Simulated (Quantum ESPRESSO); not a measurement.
## SiC (Moissanite): potentials for phonons

Wanted: the same phonon run on SiC (Moissanite) at several levels.

Main program and level: Quantum ESPRESSO 7.5; DFT LDA, scalar-relativistic, plane waves, PseudoDojo norm-conserving pseudopotentials.

## 1. The structure

It takes space group P6_3mc (No. 186, hexagonal). The conventional cell has a = 3.076 Å, b = 3.076 Å, c = 5.048 Å, α = 90.00°, β = 90.00°, γ = 120.00°. Nearest to Si lie 4 C at 1.87 to 1.94 Å. Nearest to C lie 4 Si at 1.87 to 1.94 Å. Farther neighbours are not listed.

## 2. A probe with smearing

Before anything dear is run, a loose run with smearing shows whether this is a metal and how far the cell is from rest.

The input, probe.in:

```
 &control
    calculation='scf',
    prefix='x',
    outdir='./tmp',
    pseudo_dir='./pseudo',
    tprnfor=.true.,
    tstress=.true.,
    verbosity='high',
 /
 &system
    ibrav=4,
    celldm(1)=5.81279756,
    celldm(3)=1.64109233,
    nat=4,
    ntyp=2,
    ecutwfc=82.0,
    occupations='smearing',
    smearing='gaussian',
    degauss=0.01,
 /
 &electrons
    conv_thr=1.0d-07,
    mixing_beta=0.7,
    electron_maxstep=100,
 /
ATOMIC_SPECIES
 Si     28.0850  Si.upf
 C      12.0110  C.upf
ATOMIC_POSITIONS crystal
 Si     0.333333330   0.666666670   0.000000000
 Si     0.666666670   0.333333330   0.500000000
 C      0.333333330   0.666666670   0.385000000
 C      0.666666670   0.333333330   0.885000000
K_POINTS automatic
 6 6 4 0 0 0
```

Started as:

```bash
> OMP_NUM_THREADS=1 mpirun -n 8 pw.x -nk 8 -in probe.in > probe.out
```

The program printed:

```text
[banners, grids, parts of the stress and lines that vanish by symmetry left out]
Program PWSCF v.7.5
     bravais-lattice index     =            4
     lattice parameter (alat)  =       5.8128  a.u.
[...]
kinetic-energy cutoff     =      82.0000  Ry
     charge density cutoff     =     328.0000  Ry
     scf convergence threshold =      1.0E-07
[...]
Exchange-correlation= SLA  PW   NOGX NOGC
                           (   1   4   0   0   0   0   0)
[...]
12 Sym. Ops. (no inversion) found ( 6 have fractional translation)
[...]
(     0          1          0      )
                  (     0          0          1      )
[...]
(  0.0000000  1.0000000  0.0000000 )
                  (  0.0000000  0.0000000  1.0000000 )
[...]
(     0         -1          0      )       (  0.0000000 )
[...]
(     0          0          1      )
[...]
( -0.8660254 -0.5000000  0.0000000 )
                  (  0.0000000  0.0000000  1.0000000 )
[...]
number of k points=    21  Gaussian smearing, width (Ry)=  0.0100
[...]
End of self-consistent calculation
[...]
the Fermi energy is    11.0566 ev
!    total energy              =     -41.26262167 Ry
[...]
convergence has been achieved in   9 iterations
[...]
atom    1 type  1   force =     0.00000000    0.00000000    0.02811037
     atom    2 type  1   force =     0.00000000    0.00000000    0.02811037
     atom    3 type  2   force =     0.00000000    0.00000000   -0.02811037
     atom    4 type  2   force =     0.00000000   -0.00000000   -0.02811037
[...]
Total force =     0.056221     Total SCF correction =     0.000011
[...]
total   stress  (Ry/bohr**3)                   (kbar)     P=      -44.99
[...]
XML data file, charge density, pseudopotentials, collected wavefunctions

   JOB DONE.
```

Run time: 5.3 s. Hardware: 8 MPI ranks of Arm Neoverse N1, shared host.

Numbers from this step:

```yaml
volume_per_atom: 10.34 Å³
pressure: -4.499 GPa
gap_on_the_k_mesh: 2.223 eV
```

A gap of 2.2 eV opens on this mesh, so the crystal is taken as an insulator; the start stands at -4.5 GPa.

## 3. Relaxation

The relaxation runs at a cutoff a fifth above that of the response, since stress converges more slowly with the basis than frequencies do. Forces and stress are brought to rest with tight thresholds.

The input, relax.in:

```
 &control
    calculation='vc-relax',
    prefix='x',
    outdir='./tmp',
    pseudo_dir='./pseudo',
    tprnfor=.true.,
    tstress=.true.,
    forc_conv_thr=2.0d-05,
    etot_conv_thr=1.0d-07,
    nstep=40,
 /
 &system
    ibrav=4,
    celldm(1)=5.81279756,
    celldm(3)=1.64109233,
    nat=4,
    ntyp=2,
    ecutwfc=98,
    occupations='fixed',
    nbnd=10,
 /
 &electrons
    conv_thr=1.0d-11,
    mixing_beta=0.7,
    electron_maxstep=100,
 /
 &ions
 /
 &cell
    press_conv_thr=0.2,
 /
ATOMIC_SPECIES
 Si     28.0850  Si.upf
 C      12.0110  C.upf
ATOMIC_POSITIONS crystal
 Si     0.333333330   0.666666670   0.000000000
 Si     0.666666670   0.333333330   0.500000000
 C      0.333333330   0.666666670   0.385000000
 C      0.666666670   0.333333330   0.885000000
K_POINTS automatic
 9 9 6 0 0 0
```

Started as:

```bash
> OMP_NUM_THREADS=1 mpirun -n 8 pw.x -nk 8 -in relax.in > relax.out
```

The program printed:

```text
[banners, grids, parts of the stress and lines that vanish by symmetry left out]
[banner, memory and clock lines left out]
Program PWSCF v.7.5

[...]
kinetic-energy cutoff     =      98.0000  Ry
     charge density cutoff     =     392.0000  Ry
     scf convergence threshold =      1.0E-11
[...]
energy convergence thresh.=      1.0E-07
     force convergence thresh. =      2.0E-05
     press convergence thresh. =      2.0E-01
     Exchange-correlation= SLA  PW   NOGX NOGC
                           (   1   4   0   0   0   0   0)
[...]
12 Sym. Ops. (no inversion) found ( 6 have fractional translation)
[...]
number of k points=    48
[...]
End of self-consistent calculation
[...]
highest occupied, lowest unoccupied level (ev):     9.5508   11.7761
!    total energy              =     -41.26341887 Ry
[...]
convergence has been achieved in  15 iterations
[...]
atom    1 type  1   force =    -0.00000000    0.00000000    0.02839336
     atom    2 type  1   force =     0.00000000   -0.00000000    0.02839336
     atom    3 type  2   force =     0.00000000    0.00000000   -0.02839336
     atom    4 type  2   force =     0.00000000    0.00000000   -0.02839336
     Total force =     0.056787     Total SCF correction =     0.000000
[...]
total   stress  (Ry/bohr**3)                   (kbar)     P=      -44.39
[...]
number of bfgs steps    =   0
[...]
CELL_PARAMETERS (alat=  5.81279756)
[...]
ATOMIC_POSITIONS (crystal)
Si               0.3333333300        0.6666666700        0.0029764499
Si               0.6666666700        0.3333333300        0.5029764499
C                0.3333333300        0.6666666700        0.3820235501
C                0.6666666700        0.3333333300        0.8820235501
[...]
New effective cutoffs (rho, wfc):  400.17  100.41
[...]
c_bands:  1 eigenvalues not converged
[...]
End of self-consistent calculation
[...]
highest occupied, lowest unoccupied level (ev):     9.7006   11.9187
!    total energy              =     -41.26658660 Ry
[...]
convergence has been achieved in   8 iterations
[...]
atom    1 type  1   force =     0.00000000   -0.00000000    0.00855103
     atom    2 type  1   force =    -0.00000000   -0.00000000    0.00855103
     atom    3 type  2   force =     0.00000000    0.00000000   -0.00855103
     atom    4 type  2   force =    -0.00000000   -0.00000000   -0.00855103
     Total force =     0.017102     Total SCF correction =     0.000001
[...]
total   stress  (Ry/bohr**3)                   (kbar)     P=        2.83
[...]
number of bfgs steps    =   1
[...]
CELL_PARAMETERS (alat=  5.81279756)
[...]
ATOMIC_POSITIONS (crystal)
[...]
New effective cutoffs (rho, wfc):  398.55   99.93
[...]
End of self-consistent calculation
[...]
highest occupied, lowest unoccupied level (ev):     9.6782   11.8572
!    total energy              =     -41.26690068 Ry
[...]
convergence has been achieved in   6 iterations
[...]
atom    1 type  1   force =     0.00000000   -0.00000000    0.00143652
     atom    2 type  1   force =    -0.00000000   -0.00000000    0.00143652
     atom    3 type  2   force =     0.00000000    0.00000000   -0.00143652
     atom    4 type  2   force =     0.00000000    0.00000000   -0.00143652
     Total force =     0.002873     Total SCF correction =     0.000002
[...]
total   stress  (Ry/bohr**3)                   (kbar)     P=        2.90
[...]
number of bfgs steps    =   2
[...]
CELL_PARAMETERS (alat=  5.81279756)
[...]
ATOMIC_POSITIONS (crystal)
[...]
New effective cutoffs (rho, wfc):  397.60   99.43
[...]
End of self-consistent calculation
[...]
highest occupied, lowest unoccupied level (ev):     9.6788   11.8172
!    total energy              =     -41.26694915 Ry
[...]
convergence has been achieved in   6 iterations
[...]
atom    1 type  1   force =     0.00000000   -0.00000000   -0.00004547
     atom    2 type  1   force =     0.00000000   -0.00000000   -0.00004547
     atom    3 type  2   force =    -0.00000000   -0.00000000    0.00004547
     atom    4 type  2   force =     0.00000000    0.00000000    0.00004547
     Total force =     0.000091     Total SCF correction =     0.000000
[...]
total   stress  (Ry/bohr**3)                   (kbar)     P=        0.35
[...]
number of bfgs steps    =   3
[...]
CELL_PARAMETERS (alat=  5.81279756)
[...]
ATOMIC_POSITIONS (crystal)
[...]
New effective cutoffs (rho, wfc):  397.54   99.41
[...]
End of self-consistent calculation
[...]
highest occupied, lowest unoccupied level (ev):     9.6762   11.8161
!    total energy              =     -41.26694924 Ry
[...]
convergence has been achieved in   7 iterations
[...]
atom    1 type  1   force =     0.00000000    0.00000000   -0.00000818
     atom    2 type  1   force =     0.00000000    0.00000000   -0.00000818
     atom    3 type  2   force =    -0.00000000    0.00000000    0.00000818
     atom    4 type  2   force =     0.00000000    0.00000000    0.00000818
     Total force =     0.000016     Total SCF correction =     0.000000
[...]
total   stress  (Ry/bohr**3)                   (kbar)     P=       -0.04
[...]
bfgs converged in   5 scf cycles and   4 bfgs steps
[...]
End of BFGS Geometry Optimization
     Final enthalpy           =     -41.2669492356 Ry
     File ./tmp/x.bfgs deleted, as requested
[...]
CELL_PARAMETERS (alat=  5.81279756)
[...]
ATOMIC_POSITIONS (crystal)
[...]
C                0.3333333300        0.6666666700        0.3804034172
C                0.6666666700        0.3333333300        0.8804034172
[...]
Final scf calculation at the relaxed structure.
[...]
kinetic-energy cutoff     =      98.0000  Ry
     charge density cutoff     =     392.0000  Ry
     scf convergence threshold =      2.3E-13
[...]
press convergence thresh. =      2.0E-01
     Exchange-correlation= SLA  PW   NOGX NOGC
                           (   1   4   0   0   0   0   0)
[...]
12 Sym. Ops. (no inversion) found ( 6 have fractional translation)
[...]
number of k points=    48
[...]
c_bands:  1 eigenvalues not converged
[...]
End of self-consistent calculation
[...]
highest occupied, lowest unoccupied level (ev):     9.6762   11.8161
!    total energy              =     -41.26694843 Ry
[...]
convergence has been achieved in  16 iterations
[...]
atom    1 type  1   force =     0.00000000    0.00000000   -0.00000816
     atom    2 type  1   force =     0.00000000    0.00000000   -0.00000816
     atom    3 type  2   force =    -0.00000000   -0.00000000    0.00000816
     atom    4 type  2   force =    -0.00000000    0.00000000    0.00000816
     Total force =     0.000016     Total SCF correction =     0.000000
[...]
total   stress  (Ry/bohr**3)                   (kbar)     P=       -0.03
[...]
XML data file, charge density, pseudopotentials, collected wavefunctions
```

Wall time 53 s (8 MPI ranks); 7.1 min of CPU time.

Relaxation path:

| step | energy less that of the first step (eV) | largest force (eV/Å) | pressure (GPa) | volume (Å³) |
| --- | --- | --- | --- | --- |
| 1 | 0.0000 | 0.7300 | -4.44 | 41.36 |
| 2 | -0.0431 | 0.2199 | 0.28 | 40.43 |
| 3 | -0.0474 | 0.0369 | 0.29 | 40.43 |
| 4 | -0.0480 | 0.0012 | 0.03 | 40.48 |
| 5 | -0.0480 | 0.0002 | 0.00 | 40.49 |
| 6 | -0.0480 | 0.0002 | 0.00 | 40.49 |

| conventional cell, symmetrised | before | after | change |
| --- | --- | --- | --- |
| a (Å) | 3.076 | 3.054 | -0.7 % |
| b (Å) | 3.076 | 3.054 | -0.7 % |
| c (Å) | 5.048 | 5.012 | -0.7 % |
| volume (Å³/atom) | 10.34 | 10.12 | -2.1 % |

The atoms that moved most (Å, as changes of fractional coordinates times the final cell):

| atom | dx | dy | dz | length |
| --- | --- | --- | --- | --- |
| C4 | 0.000 | 0.000 | -0.023 | 0.023 |
| Si1 | 0.000 | 0.000 | 0.023 | 0.023 |
| Si2 | 0.000 | 0.000 | 0.023 | 0.023 |
| C3 | 0.000 | 0.000 | -0.023 | 0.023 |

The relaxed structure:

```cif
data_structure
_symmetry_space_group_name_H-M 'P 1'
_symmetry_Int_Tables_number 1
_cell_length_a 3.0540
_cell_length_b 3.0540
_cell_length_c 5.0122
_cell_angle_alpha 90.000
_cell_angle_beta 90.000
_cell_angle_gamma 120.000
_cell_volume 40.49
loop_
_atom_site_label
_atom_site_type_symbol
_atom_site_fract_x
_atom_site_fract_y
_atom_site_fract_z
_atom_site_occupancy
Si1 Si 0.33333 0.66667 0.00460 1
Si2 Si 0.66667 0.33333 0.50460 1
C3 C 0.33333 0.66667 0.38040 1
C4 C 0.66667 0.33333 0.88040 1
```

The last row of the table of steps is pw.x's closing run on a basis chosen anew for the final cell, so its energy can jump.

Read from the output:

* volume per atom: 10.12 Å³
* pressure: -0.002333 GPa
* gap on the k-mesh: 2.140 eV

The volume changes by -2.1 % from the cell with which this run began.

## 4. Ground state

The response is built on this ground state, so it is converged far tighter than an energy would need. With a gap, occupations are fixed, which also allows the response to an electric field.

The input, scf.in:

```
 &control
    calculation='scf',
    prefix='x',
    outdir='./tmp',
    pseudo_dir='./pseudo',
    tprnfor=.true.,
    tstress=.true.,
 /
 &system
    ibrav=4,
    celldm(1)=5.77131797,
    celldm(3)=1.64117875,
    nat=4,
    ntyp=2,
    ecutwfc=82.0,
    occupations='fixed',
    nbnd=10,
 /
 &electrons
    conv_thr=1.0d-12,
    mixing_beta=0.7,
    electron_maxstep=100,
 /
ATOMIC_SPECIES
 Si     28.0850  Si.upf
 C      12.0110  C.upf
ATOMIC_POSITIONS crystal
 Si     0.333333333   0.666666667   0.004596583
 Si     0.666666667   0.333333333   0.504596583
 C      0.333333333   0.666666667   0.380403417
 C      0.666666667   0.333333333   0.880403417
K_POINTS automatic
 9 9 6 0 0 0
```

Started as:

```bash
> OMP_NUM_THREADS=1 mpirun -n 8 pw.x -nk 8 -in scf.in > scf.out
```

The program printed:

```text
[banners, grids, parts of the stress and lines that vanish by symmetry left out]
[banner, memory and clock lines left out]
Program PWSCF v.7.5

[...]
kinetic-energy cutoff     =      82.0000  Ry
     charge density cutoff     =     328.0000  Ry
     scf convergence threshold =      1.0E-12
[...]
Exchange-correlation= SLA  PW   NOGX NOGC
                           (   1   4   0   0   0   0   0)
[...]
12 Sym. Ops. (no inversion) found ( 6 have fractional translation)
[...]
number of k points=    48
[...]
c_bands:  1 eigenvalues not converged
[...]
End of self-consistent calculation
[...]
highest occupied, lowest unoccupied level (ev):     9.6763   11.8161
!    total energy              =     -41.26685844 Ry
[...]
convergence has been achieved in  15 iterations
[...]
atom    1 type  1   force =     0.00000000    0.00000000   -0.00000752
     atom    2 type  1   force =    -0.00000000   -0.00000000   -0.00000752
     atom    3 type  2   force =     0.00000000    0.00000000    0.00000752
     atom    4 type  2   force =     0.00000000    0.00000000    0.00000752
     Total force =     0.000015     Total SCF correction =     0.000000
[...]
total   stress  (Ry/bohr**3)                   (kbar)     P=       -0.77
[...]
XML data file, charge density, pseudopotentials, collected wavefunctions
```

Run time: 12 s. Hardware: 8 MPI ranks; 98 s of CPU time.

This step gave:

* pressure: -0.077 GPa

The cell stands at -0.077 GPa, close enough for phonons.

(Part 1 of 3 ends here.)

[Host names and launcher messages were left out of these logs when they were recorded.]

[Logs are printed without paths, hosts, clocks, repeated set-up lines and the standing remarks that a program may print on its own settings, such as how far it seeks lower states.]

[Hosts, paths, dates, database ids (printed as entryN), source tags and the programs' standing remarks are cut or masked in the printed files.]
